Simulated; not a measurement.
# V_O-V_In (−1) in a 80-atom cell of In2O3 (R-3c)

How does the lattice of In2O3 (R-3c) respond to V_O-V_In at charge −1, and which states lie at the filling edge? The model is a cell of 80 host atoms with 1 O and 1 In taken out.

Calculated with an electronic-structure code; plane-wave PAW DFT, r2SCAN; relaxation and single points of a defect supercell at fixed charge in a uniform background.

## 1. The starting structure

The cell holds 78 atoms: 31 In and 47 O. Its edges and angles: a = 11.607 Å, b = 11.607 Å, c = 11.607 Å, α = 56.7°, β = 56.7°, γ = 56.7°. It derives from In2O3 (space group R-3c). Nearest the centre at fractional (0.601, 0.277, 0.703): O18 at 2.40 Å, O50 at 2.50 Å, In11 at 2.59 Å, O54 at 2.61 Å, O55 at 2.61 Å, In72 at 2.77 Å, In12 at 3.07 Å, O6 at 3.10 Å. The cell carries charge −1.

As a file:

```xyz
78
Lattice="5.5087 3.1804 9.7090 -5.5087 3.1804 9.7090 0.0000 -6.3609 9.7090" Properties=species:S:1:pos:R:3 pbc="T T T"
In    0.0000    0.0000    9.3634
In    0.0000    0.0000   12.4819
In    0.0000    0.0000    5.2001
In    0.0000    0.0000    2.0816
O    -1.9374   -0.1753    6.0681
O     0.8169    1.7655    6.0681
O     1.1205   -1.5902    6.0681
O     1.9374    0.1753    8.4954
O    -1.1205    1.5902    8.4954
O    -0.8169   -1.7655    8.4954
In    0.0000   -3.1804   14.2179
In    0.0000   -3.1804   17.3364
In    0.0000   -3.1804   10.0546
In    0.0000   -3.1804    6.9361
O    -1.9374   -3.3557   10.9226
O     0.8169   -1.4149   10.9226
O     1.1205   -4.7707   10.9226
O     1.9374   -3.0052   13.3499
O    -1.1205   -1.5902   13.3499
O    -0.8169   -4.9460   13.3499
In   -2.7543    1.5902   14.2179
In   -2.7543    1.5902   17.3364
In   -2.7543    1.5902   10.0546
In   -2.7543    1.5902    6.9361
O    -4.6918    1.4149   10.9226
O    -1.9374    3.3557   10.9226
O    -1.6338    0.0000   10.9226
O    -0.8169    1.7655   13.3499
O    -3.8749    3.1804   13.3499
O    -3.5713   -0.1753   13.3499
In   -2.7543   -1.5902   19.0724
In   -2.7543   -1.5902   22.1909
In   -2.7543   -1.5902   14.9091
In   -2.7543   -1.5902   11.7906
O    -4.6918   -1.7655   15.7771
O    -1.9374    0.1753   15.7771
O    -1.6338   -3.1804   15.7771
O    -0.8169   -1.4149   18.2044
O    -3.8749    0.0000   18.2044
O    -3.5713   -3.3557   18.2044
In    2.7543    1.5902   14.2179
In    2.7543    1.5902   17.3364
In    2.7543    1.5902   10.0546
In    2.7543    1.5902    6.9361
O     0.8169    1.4149   10.9226
O     3.5713    3.3557   10.9226
O     3.8749    0.0000   10.9226
O     4.6918    1.7655   13.3499
O     1.6338    3.1804   13.3499
O     1.9374   -0.1753   13.3499
In    2.7543   -1.5902   19.0724
In    2.7543   -1.5902   22.1909
In    2.7543   -1.5902   11.7906
O     3.5713    0.1753   15.7771
O     3.8749   -3.1804   15.7771
O     4.6918   -1.4149   18.2044
O     1.6338    0.0000   18.2044
O     1.9374   -3.3557   18.2044
In    0.0000    3.1804   19.0724
In    0.0000    3.1804   22.1909
In    0.0000    3.1804   14.9091
In    0.0000    3.1804   11.7906
O    -1.9374    3.0052   15.7771
O     0.8169    4.9460   15.7771
O     1.1205    1.5902   15.7771
O     1.9374    3.3557   18.2044
O    -1.1205    4.7707   18.2044
O    -0.8169    1.4149   18.2044
In    0.0000    0.0000   23.9269
In    0.0000    0.0000   27.0454
In    0.0000    0.0000   19.7636
In    0.0000    0.0000   16.6451
O    -1.9374   -0.1753   20.6316
O     0.8169    1.7655   20.6316
O     1.1205   -1.5902   20.6316
O     1.9374    0.1753   23.0589
O    -1.1205    1.5902   23.0589
O    -0.8169   -1.7655   23.0589
```

The host's dielectric constants go in as inputs: (5.22, 5.22, 4.98) for the electrons alone, (12.14, 12.14, 15.15) with the ions, computed on the host (DFPT, PBEsol, on the r2SCAN cell), and a cell off the functional's own equilibrium shifts the ionic part.

The cell's shortest repeat is 11.0 Å.

## 2. Relaxation, r2SCAN

Each atom starts 0.05 Å or so off its site in a random direction. Forces are taken at one point at (¼, ¼, ¼). The cell holds 1 electron more than the neutral one, with a uniform background that keeps it neutral on the whole.

qm1.relax/input.yaml reads:

```yaml
crystal:
  lattice:
    - [2.75434774, 1.59022343, 4.85449674]
    - [-2.75434774, 1.59022343, 4.85449674]
    - [0.0, -3.1804468, 4.85449676]
  atoms:
    - { symbol: In, position: [0.64293421, 0.64293421, 0.64293421] }
    - { symbol: In, position: [0.85706579, 0.85706579, 0.85706579] }
    - { symbol: In, position: [0.35706579, 0.35706579, 0.35706579] }
    - { symbol: In, position: [0.14293421, 0.14293421, 0.14293421] }
    - { symbol: O, position: [0.04658888, 0.75, 0.45341112] }
    - { symbol: O, position: [0.75, 0.45341112, 0.04658888] }
    - { symbol: O, position: [0.45341112, 0.04658888, 0.75] }
    - { symbol: O, position: [0.95341112, 0.25, 0.54658888] }
    - { symbol: O, position: [0.54658888, 0.95341112, 0.25] }
    - { symbol: O, position: [0.25, 0.54658888, 0.95341112] }
  supercell: [2, 2, 2]
  defects: [{ vacancy: 54 }, { vacancy: 52 }]
total_charge: -1
basis:
  ecutwfc: 500
  xc_grid: 2
hamiltonian:
  xc: r2scan
  pseudopotentials: { kind: paw, paw: { folder: soft_1 } }
kpoints:
  mp_grid: { grid: [1, 1, 1], shift: [0.25, 0.25, 0.25] }
scf:
  occupations: { method: fixed }
  max_iter: 100
output:
  forces: true
  charged_corrections:
    epsilon: [5.22, 5.22, 4.98]
    static_epsilon: [12.14, 12.14, 15.15]
    defect_position: [0.600914, 0.276766, 0.702619]
relax:
  f_tol: 0.02
  max_steps: 80
  random_displacement: { amplitude: 0.05, seed: 1980 }
checkpoint:
  write: "../qm1.relax.run"
  compress: false
  write_wavefunctions: true
  write_every: 100000
```

Launch:

```sh
dft run input.yaml --threads 9 --pin off --max-ram 37683MiB --backend cuda --events-out ev --progress --plain --runs-dir out
```

Numbers of over 12 decimals in the logs are rounded to 6 here.

Output:

```text
[... repeated set-up lines and file paths are left out, and long positions are rounded to six places ...]
Engine: dft, x86_64-unknown-linux-gnu
Pseudopotentials: kind: paw
Pseudopotential: In, paw, valence charge 13, recommended cutoff 500 eV (meta_gga), soft_1/In.paw
Pseudopotential: O, paw, valence charge 6, recommended cutoff 500 eV (meta_gga), soft_1/O.paw
Functional definition: r2SCAN
  parameter k0 = 0.174
  parameter k1 = 0.065
  parameter a1 = 4.9479
  exchange = r2scan_x(k0 = k0, k1 = k1, a1 = a1)
  correlation = r2scan_c
device memory: the entry about to start is reckoned to put 5.8 GiB on a device that reports 70.0 GiB free
GPU FFT provider: cuFFT
GPU libraries: cuBLAS 13.8.2, cuFFT 12.4.0, cuSOLVER 12.3.4
Crystal: 78 atoms, lattice volume = 1020.616 Å³
Basis set: ecut = 500 eV, 25859 PW (Γ), exchange–correlation on 180×180×180 points (8 copies of the dense FFT grid, shifted against one another)
Bands: 421, of which v1, the nominal top of the filled ones, is band 343 counted from 1 (342 counted from 0)
Symmetry: 1 space group operations
k-points: 1
Non-local potential: In, projectors of the file, l = 0: 2, l = 1: 2, l = 2: 2, l = 3: 1
Non-local potential: O, projectors of the file, l = 0: 2, l = 1: 2, l = 2: 1
PAW form: soft (Blöchl's): semilocal exchange-correlation on the pseudo side does not see the compensation charge
PAW frozen core: In, regenerated for the run's functional (the file was generated under x = pbe(κ = 0.804, μ = 0.219515), c = pbe(β = 0.066725))
PAW frozen core: O, regenerated for the run's functional (the file was generated under x = pbe(κ = 0.804, μ = 0.219515), c = pbe(β = 0.066725))
PAW one-centre angular grid: In, 590 points (default); XC on 160 Gauss nodes
PAW one-centre angular grid: O, 302 points (default); XC on 160 Gauss nodes
Initial density: superposition of atomic densities (chi_scale 0.1, normalization cell, long waves kept (reshape's long-wave potential 0.30 eV rms))
Initial wavefunctions: pseudopotential atomic-orbital guess
GPU buffer pool allocated for 729000 grid points (all kernels)
GPU transforms: local potential and band sums: pruned to the plane-wave sphere, on 90×90×90
Functional: x = r2scan, c = r2scan; τ floored in thin density (d = 2e-4 eV/Å³)
SCF iter   1: F=—  HF=-200697.575366 eV  |F-HF|=—  |Δ(HF+E_count)|=         —  Δρ=7.05e-2  dr2=3.72e1  dr2_τ=3.55e0  ethr=3.10e-3  ⟨swp⟩=5.0  Hψ=1216  notcnv=0  defer=76
preconditioner: auto → Resta (q_TF=auto, 2.553 Å⁻¹)  ε∞=4.0  [insulator: Δε(μ)=0.695 eV  Ē_g=17.602 eV  n_scr=294 (ndim 8)  ℏωp=30.4 eV  f_vac=0.010  ε∞_Penn≈4.0]
SCF iter   2: F=—  HF=-200694.039507 eV  |F-HF|=—  |Δ(HF+E_count)|=    3.54e0  Δρ=3.71e-2  dr2=9.26e0  dr2_τ=4.64e-1  ethr=3.10e-3  ⟨swp⟩=3.0  Hψ=803  notcnv=0  defer=76
SCF iter   3: F=—  HF=-200693.788640 eV  |F-HF|=—  |Δ(HF+E_count)|=   2.51e-1  Δρ=7.97e-3  dr2=7.81e-1  dr2_τ=7.33e-2  ethr=1.35e-3  ⟨swp⟩=3.0  Hψ=692  notcnv=0  defer=76
SCF iter   4: F=—  HF=-200693.736189 eV  |F-HF|=—  |Δ(HF+E_count)|=   5.25e-2  Δρ=4.25e-3  dr2=1.59e-1  dr2_τ=1.72e-2  ethr=1.14e-4  ⟨swp⟩=2.0  Hψ=792  notcnv=0  defer=76
SCF iter   5: F=—  HF=-200693.749875 eV  |F-HF|=—  |Δ(HF+E_count)|=   1.37e-2  Δρ=3.75e-3  dr2=1.81e-1  dr2_τ=1.17e-2  ethr=2.32e-5  ⟨swp⟩=3.0  Hψ=653  notcnv=0  defer=76
SCF iter   6: F=—  HF=-200693.736425 eV  |F-HF|=—  |Δ(HF+E_count)|=   1.35e-2  Δρ=1.06e-3  dr2=1.46e-2  dr2_τ=1.32e-3  ethr=2.32e-5  ⟨swp⟩=2.0  Hψ=757  notcnv=0  defer=76
SCF iter   7: F=—  HF=-200693.739628 eV  |F-HF|=—  |Δ(HF+E_count)|=   3.20e-3  Δρ=6.61e-4  dr2=4.85e-3  dr2_τ=4.24e-4  ethr=2.13e-6  ⟨swp⟩=2.0  Hψ=692  notcnv=0  defer=76
SCF iter   8: F=—  HF=-200693.739859 eV  |F-HF|=—  |Δ(HF+E_count)|=   2.31e-4  Δρ=1.89e-4  dr2=5.25e-4  dr2_τ=2.77e-5  ethr=7.07e-7  ⟨swp⟩=2.0  Hψ=650  notcnv=0  defer=75
SCF iter   9: F=—  HF=-200693.739945 eV  |F-HF|=—  |Δ(HF+E_count)|=   8.58e-5  Δρ=1.22e-4  dr2=1.75e-4  dr2_τ=1.55e-5  ethr=7.65e-8  ⟨swp⟩=2.0  Hψ=690  notcnv=0  defer=76
SCF iter  10: F=—  HF=-200693.739955 eV  |F-HF|=—  |Δ(HF+E_count)|=   1.04e-5  Δρ=5.56e-5  dr2=3.85e-5  dr2_τ=3.08e-6  ethr=2.56e-8  ⟨swp⟩=3.0  Hψ=649  notcnv=0  defer=76
SCF iter  11: F=-200693.739955 eV  HF=-200693.739957 eV  |F-HF|=2.70e-6  |Δ(HF+E_count)|=   1.95e-6  Δρ=2.86e-5  dr2=9.74e-6  dr2_τ=9.53e-7  ethr=1.46e-9  ⟨swp⟩=5.0  Hψ=1411  notcnv=0
SCF 1 converged in 11 iterations: F = -200693.739955 eV  dr2 = 9.74e-6
  greatest PAW one-centre occupation: 0.990 electrons in one spin orbital (limit 2), on the In atom at site 0 (counted from 0), in its partial waves of l = 2
relax step   1: F+E_penalty+E_count = -200693.73995458 eV  Δ(F+E_penalty+E_count) = +0.000e0 eV  max|allowed force component| = 2.638e0 eV/Å  Δτ_max = 0.0000 Å  (11 SCF iters, dr2 threshold 1.00e-5 eV, accepted)
[... the SCF cycles and remarks between the steps are left out from here to the last step ...]
relax step   2: F+E_penalty+E_count = -200697.06259627 eV  Δ(F+E_penalty+E_count) = -3.323e0 eV  max|allowed force component| = 6.899e-1 eV/Å  Δτ_max = 0.1981 Å  (7 SCF iters, dr2 threshold 1.00e-4 eV, accepted)
relax step   3: F+E_penalty+E_count = -200697.47198312 eV  Δ(F+E_penalty+E_count) = -4.094e-1 eV  max|allowed force component| = 1.608e-1 eV/Å  Δτ_max = 0.0868 Å  (7 SCF iters, dr2 threshold 2.97e-5 eV, accepted)
relax step   4: F+E_penalty+E_count = -200697.48799828 eV  Δ(F+E_penalty+E_count) = -1.602e-2 eV  max|allowed force component| = 2.179e-2 eV/Å  Δτ_max = 0.0247 Å  (7 SCF iters, dr2 threshold 1.62e-6 eV, accepted)
SCF iter   1: F=—  HF=-200697.484829 eV  |F-HF|=—  |Δ(HF+E_count)|=         —  Δρ=2.48e-4  dr2=3.57e-4  dr2_τ=3.14e-3  ethr=5.87e-7  ⟨swp⟩=4.0  Hψ=946  notcnv=0  defer=76
SCF iter   2: F=—  HF=-200697.485191 eV  |F-HF|=—  |Δ(HF+E_count)|=   3.62e-4  Δρ=1.00e-4  dr2=5.38e-5  dr2_τ=5.72e-6  ethr=5.21e-8  ⟨swp⟩=2.0  Hψ=801  notcnv=0  defer=76
SCF iter   3: F=—  HF=-200697.488287 eV  |F-HF|=—  |Δ(HF+E_count)|=   3.10e-3  Δρ=3.41e-5  dr2=9.84e-6  dr2_τ=1.03e-6  ethr=7.84e-9  ⟨swp⟩=2.0  Hψ=643  notcnv=0  defer=74
SCF iter   4: F=—  HF=-200697.488291 eV  |F-HF|=—  |Δ(HF+E_count)|=   3.80e-6  Δρ=2.03e-5  dr2=3.63e-6  dr2_τ=4.39e-7  ethr=1.43e-9  ⟨swp⟩=2.0  Hψ=688  notcnv=0  defer=74
SCF iter   5: F=—  HF=-200697.488291 eV  |F-HF|=—  |Δ(HF+E_count)|=   3.39e-7  Δρ=3.90e-6  dr2=2.14e-7  dr2_τ=1.37e-8  ethr=5.29e-10  ⟨swp⟩=2.0  Hψ=688  notcnv=0  defer=74
SCF iter   6: F=-200697.488291 eV  HF=-200697.488291 eV  |F-HF|=4.60e-9  |Δ(HF+E_count)|=   3.61e-8  Δρ=2.03e-6  dr2=3.54e-8  dr2_τ=3.72e-9  ethr=1.46e-11  ⟨swp⟩=4.0  Hψ=1401  notcnv=0
SCF 5 converged in 6 iterations: F = -200697.488291 eV  dr2 = 3.54e-8
relax step   5: F+E_penalty+E_count = -200697.48829080 eV  Δ(F+E_penalty+E_count) = -2.925e-4 eV  max|allowed force component| = 3.166e-3 eV/Å  Δτ_max = 0.0032 Å  (6 SCF iters, accepted)
NSCF: frozen V_eff on 1 k-points
the band table was solved once a step of the walk had ended and its energy, with any forces and stress, was formed, with the checks that follow a solve (2087 applications of the Hamiltonian). They found nothing against the state; [...]
iter 1 solved again at ethr=4.91e-12 eV; its pass at ethr=3.10e-3 eV (dr2=3.37e-8 eV) is discarded
SCF iter   1: F=—  HF=-200697.488291 eV  |F-HF|=—  |Δ(HF+E_count)|=         —  Δρ=2.03e-6  dr2=3.54e-8  dr2_τ=3.72e-9  ethr=4.91e-12  ⟨swp⟩=2.0  Hψ=1514  notcnv=0
SCF iter   2: F=-200697.488291 eV  HF=-200697.488291 eV  |F-HF|=3.90e-9  |Δ(HF+E_count)|=   4.83e-9  Δρ=8.50e-7  dr2=7.98e-9  dr2_τ=8.89e-10  ethr=4.91e-12  ⟨swp⟩=3.0  Hψ=1066  notcnv=0
SCF 6 converged in 2 iterations: F = -200697.488291 eV  dr2 = 7.98e-9
NSCF: frozen V_eff on 1 k-points
the band table was solved once a step of the walk had ended and its energy, with any forces and stress, was formed, with the checks that follow a solve (1562 applications of the Hamiltonian). They found nothing against the state; [...]
SCF converged after 2 iterations
Free energy (F): -200697.488291 eV
Harris-Foulkes:  -200697.488291 eV  (|F-HF|=3.90e-9)
Internal energy: -200697.488291 eV  (E = F + TS)
E sigma→0 (E₀):  -200697.488291 eV
Fermi energy:    8.606844 eV
--- Per-component energies (eV) ---
  E_band       = -503.597541
  E_kinetic    = 14828.466396
  E_local      = -46827.208089  (includes V_loc(G=0)·N_el)
  E_nonlocal   = 12682.642935
  E_hartree    = 18611.362623
  E_xc         = -7370.659687
  E_vxc        = -7667.000991  (∫ρ·V_xc dr)
  E_paw        = -139211.859650  (= ΣΔE_a)
  E_vpaw       = -11238.544244  (= ΣTr[D̂ρ^β])
  E_aug_tail   = 0.009231  (compensation charges beyond the density's cutoff)
  E_vtau       = 495.312842  (kinetic-family band-sum trace: ∫τ·v_τ [+ j·A + Jᵃ·Aᵃ] dr)
  E_ewald      = -53438.672854
  E_core_change = 28.430804  (= ΣΔE_core)
  E_smearing   = -0.000000  (= −TS)
  E_closure    = -0.000000  (closes the sum)
  E_deformation_potential = -17.177666  (in the stress; not in F)
  Σ components = -200697.488291   (vs F -200697.488291, Δ=0.00e0)
--- Forces (eV/Å), atoms counted from 1 ---
  atom   1  In    -0.00019353     0.00061022     0.00002299
  atom   2  In    -0.00258767     0.00064455    -0.00079783
  [... 3 atoms left out ...]
  atom   6  O      0.00000225     0.00016565    -0.00060534
  [... 4 atoms left out ...]
  atom  11  In    -0.00023332     0.00048330     0.00034339
  atom  12  In    -0.00070361     0.00010323     0.00120083
  [... 5 atoms left out ...]
  atom  18  O      0.00017068     0.00222602     0.00069226
  [... 31 atoms left out ...]
  atom  50  O      0.00316737    -0.00246689     0.00002811
  [... 3 atoms left out ...]
  atom  54  O      0.00077831     0.00025763    -0.00230778
  atom  55  O     -0.00157275    -0.00002497    -0.00168197
  [... 1 atom left out ...]
  atom  57  O      0.00120837    -0.00044192     0.00137478
  [... 14 atoms left out ...]
  atom  72  In     0.00087820    -0.00255013    -0.00092248
  [... 4 atoms left out ...]
  atom  77  O     -0.00289004    -0.00125779     0.00072525
  [... 1 atom left out ...]
  max |Σ_I F_I| component: 4.01e-4 eV/Å
--- Charged-cell corrections in eV (Makov–Payne, q = -1.000 e, ε = [12.140, 12.140, 15.150]) ---
  F (periodic)     = -200697.488291  (uncorrected; the corrections below are reported, never added to it)
  E_corr1          = +0.158000  (monopole, q²α_M/2ε̄L, of the cell on which ε is isotropic)
  F Makov-Payne    = -200697.330291  (F + E_corr1; no measured alignment; for a localised charge, not one spread in a band: unchecked)
  no potential alignment in this run, which stands beside a crystal: run the host's input off dft write-host-input, and read the two finished runs by dft place-levels (neither reads a slab, a wire or a sheet, whose cell leaves a vacuum)
--- Band table (eV) ---
  k-point 0: bands = ["-10.4679", "-10.2389", "-10.2088", "-10.0977", [... 413 left out ...] "19.1542", "19.2586", "19.3034", "19.4624"]
--- Relaxed structure (5 steps of the walk, 5 accepted, 0 SCFs on fresh bases) ---
  F+E_penalty+E_count = -200697.48829080 eV   max|allowed force component| = 3.166e-3 eV/Å
  atoms:
    - { symbol: In, position: [0.321528, 0.320082, 0.326719] }
    - { symbol: In, position: [0.426905, 0.431842, 0.425269] }
    [... 3 atoms left out ...]
    - { symbol: O, position: [0.378421, 0.231476, 0.013830] }
    [... 4 atoms left out ...]
    - { symbol: In, position: [0.315312, 0.311137, 0.826018] }
    - { symbol: In, position: [0.422607, 0.429981, 0.943901] }
    [... 5 atoms left out ...]
    - { symbol: O, position: [0.459930, 0.122444, 0.781667] }
    [... 31 atoms left out ...]
    - { symbol: O, position: [0.616770, 0.283397, 0.467836] }
    [... 3 atoms left out ...]
    - { symbol: O, position: [0.885898, 0.236712, 0.510999] }
    - { symbol: O, position: [0.735681, 0.012810, 0.883844] }
    [... 1 atom left out ...]
    - { symbol: O, position: [0.769954, 0.481665, 0.623273] }
    [... 14 atoms left out ...]
    - { symbol: In, position: [0.579299, 0.591359, 0.557985] }
    [... 4 atoms left out ...]
    - { symbol: O, position: [0.777955, 0.955187, 0.621861] }
    [... 1 atom left out ...]
```

Elapsed: 11 s, on 1 × NVIDIA H100 80GB HBM3 with 9 threads of AMD EPYC 7R13 (Zen 3), shared host; peak memory 2 GiB.

Relaxation path:

| step | energy less that of the first step (eV) | largest force component (eV/Å) |
| --- | --- | --- |
| 1 | 0.0000 | 2.6379 |
| 2 | -3.3226 | 0.6899 |
| 3 | -3.7320 | 0.1608 |
| 4 | -3.7480 | 0.0218 |
| 5 | -3.7483 | 0.0032 |

The atoms that moved most (Å, from the sites as typed, ahead of the random displacement, the mean shift of all atoms taken out):

| atom | dx | dy | dz | length |
| --- | --- | --- | --- | --- |
| O77 | 0.149 | -0.038 | -0.195 | 0.248 |
| In53 | -0.008 | 0.003 | 0.234 | 0.234 |
| In72 | -0.062 | 0.170 | 0.137 | 0.227 |
| O18 | -0.074 | -0.119 | -0.107 | 0.176 |
| O54 | 0.010 | 0.141 | 0.083 | 0.163 |
| In12 | -0.036 | -0.116 | 0.105 | 0.160 |
| In41 | 0.012 | -0.154 | 0.037 | 0.159 |
| O37 | 0.143 | 0.069 | 0.011 | 0.159 |

The largest force component ends at 0.0032 eV/Å, within the tolerance of 0.02 eV/Å. The energy fell by 3.75 eV, counted from the randomly displaced start.

The atoms nearest to the centre after the run:

| atom | distance (Å) |
| --- | --- |
| O18 | 2.548 |
| O50 | 2.588 |
| In11 | 2.675 |
| O54 | 2.732 |
| O55 | 2.743 |
| In72 | 2.989 |
| O6 | 3.024 |
| In12 | 3.217 |
| O58 | 3.245 |

[end of part 1 of 2]

[Logs are printed without paths, hosts, clocks, repeated set-up lines and the standing remarks that a program may print on its own settings, such as how far it seeks lower states.]

[Hosts, paths, dates, database ids (printed as entryN), source tags and the programs' standing remarks are cut or masked in the printed files.]

[A defect's name tells the site on which it was built; relaxed atoms can leave that site.]

[For some hosts the program warned that the k-mesh of the response run may be too coarse for force constants and the static dielectric constant; such warnings are not shown here.]
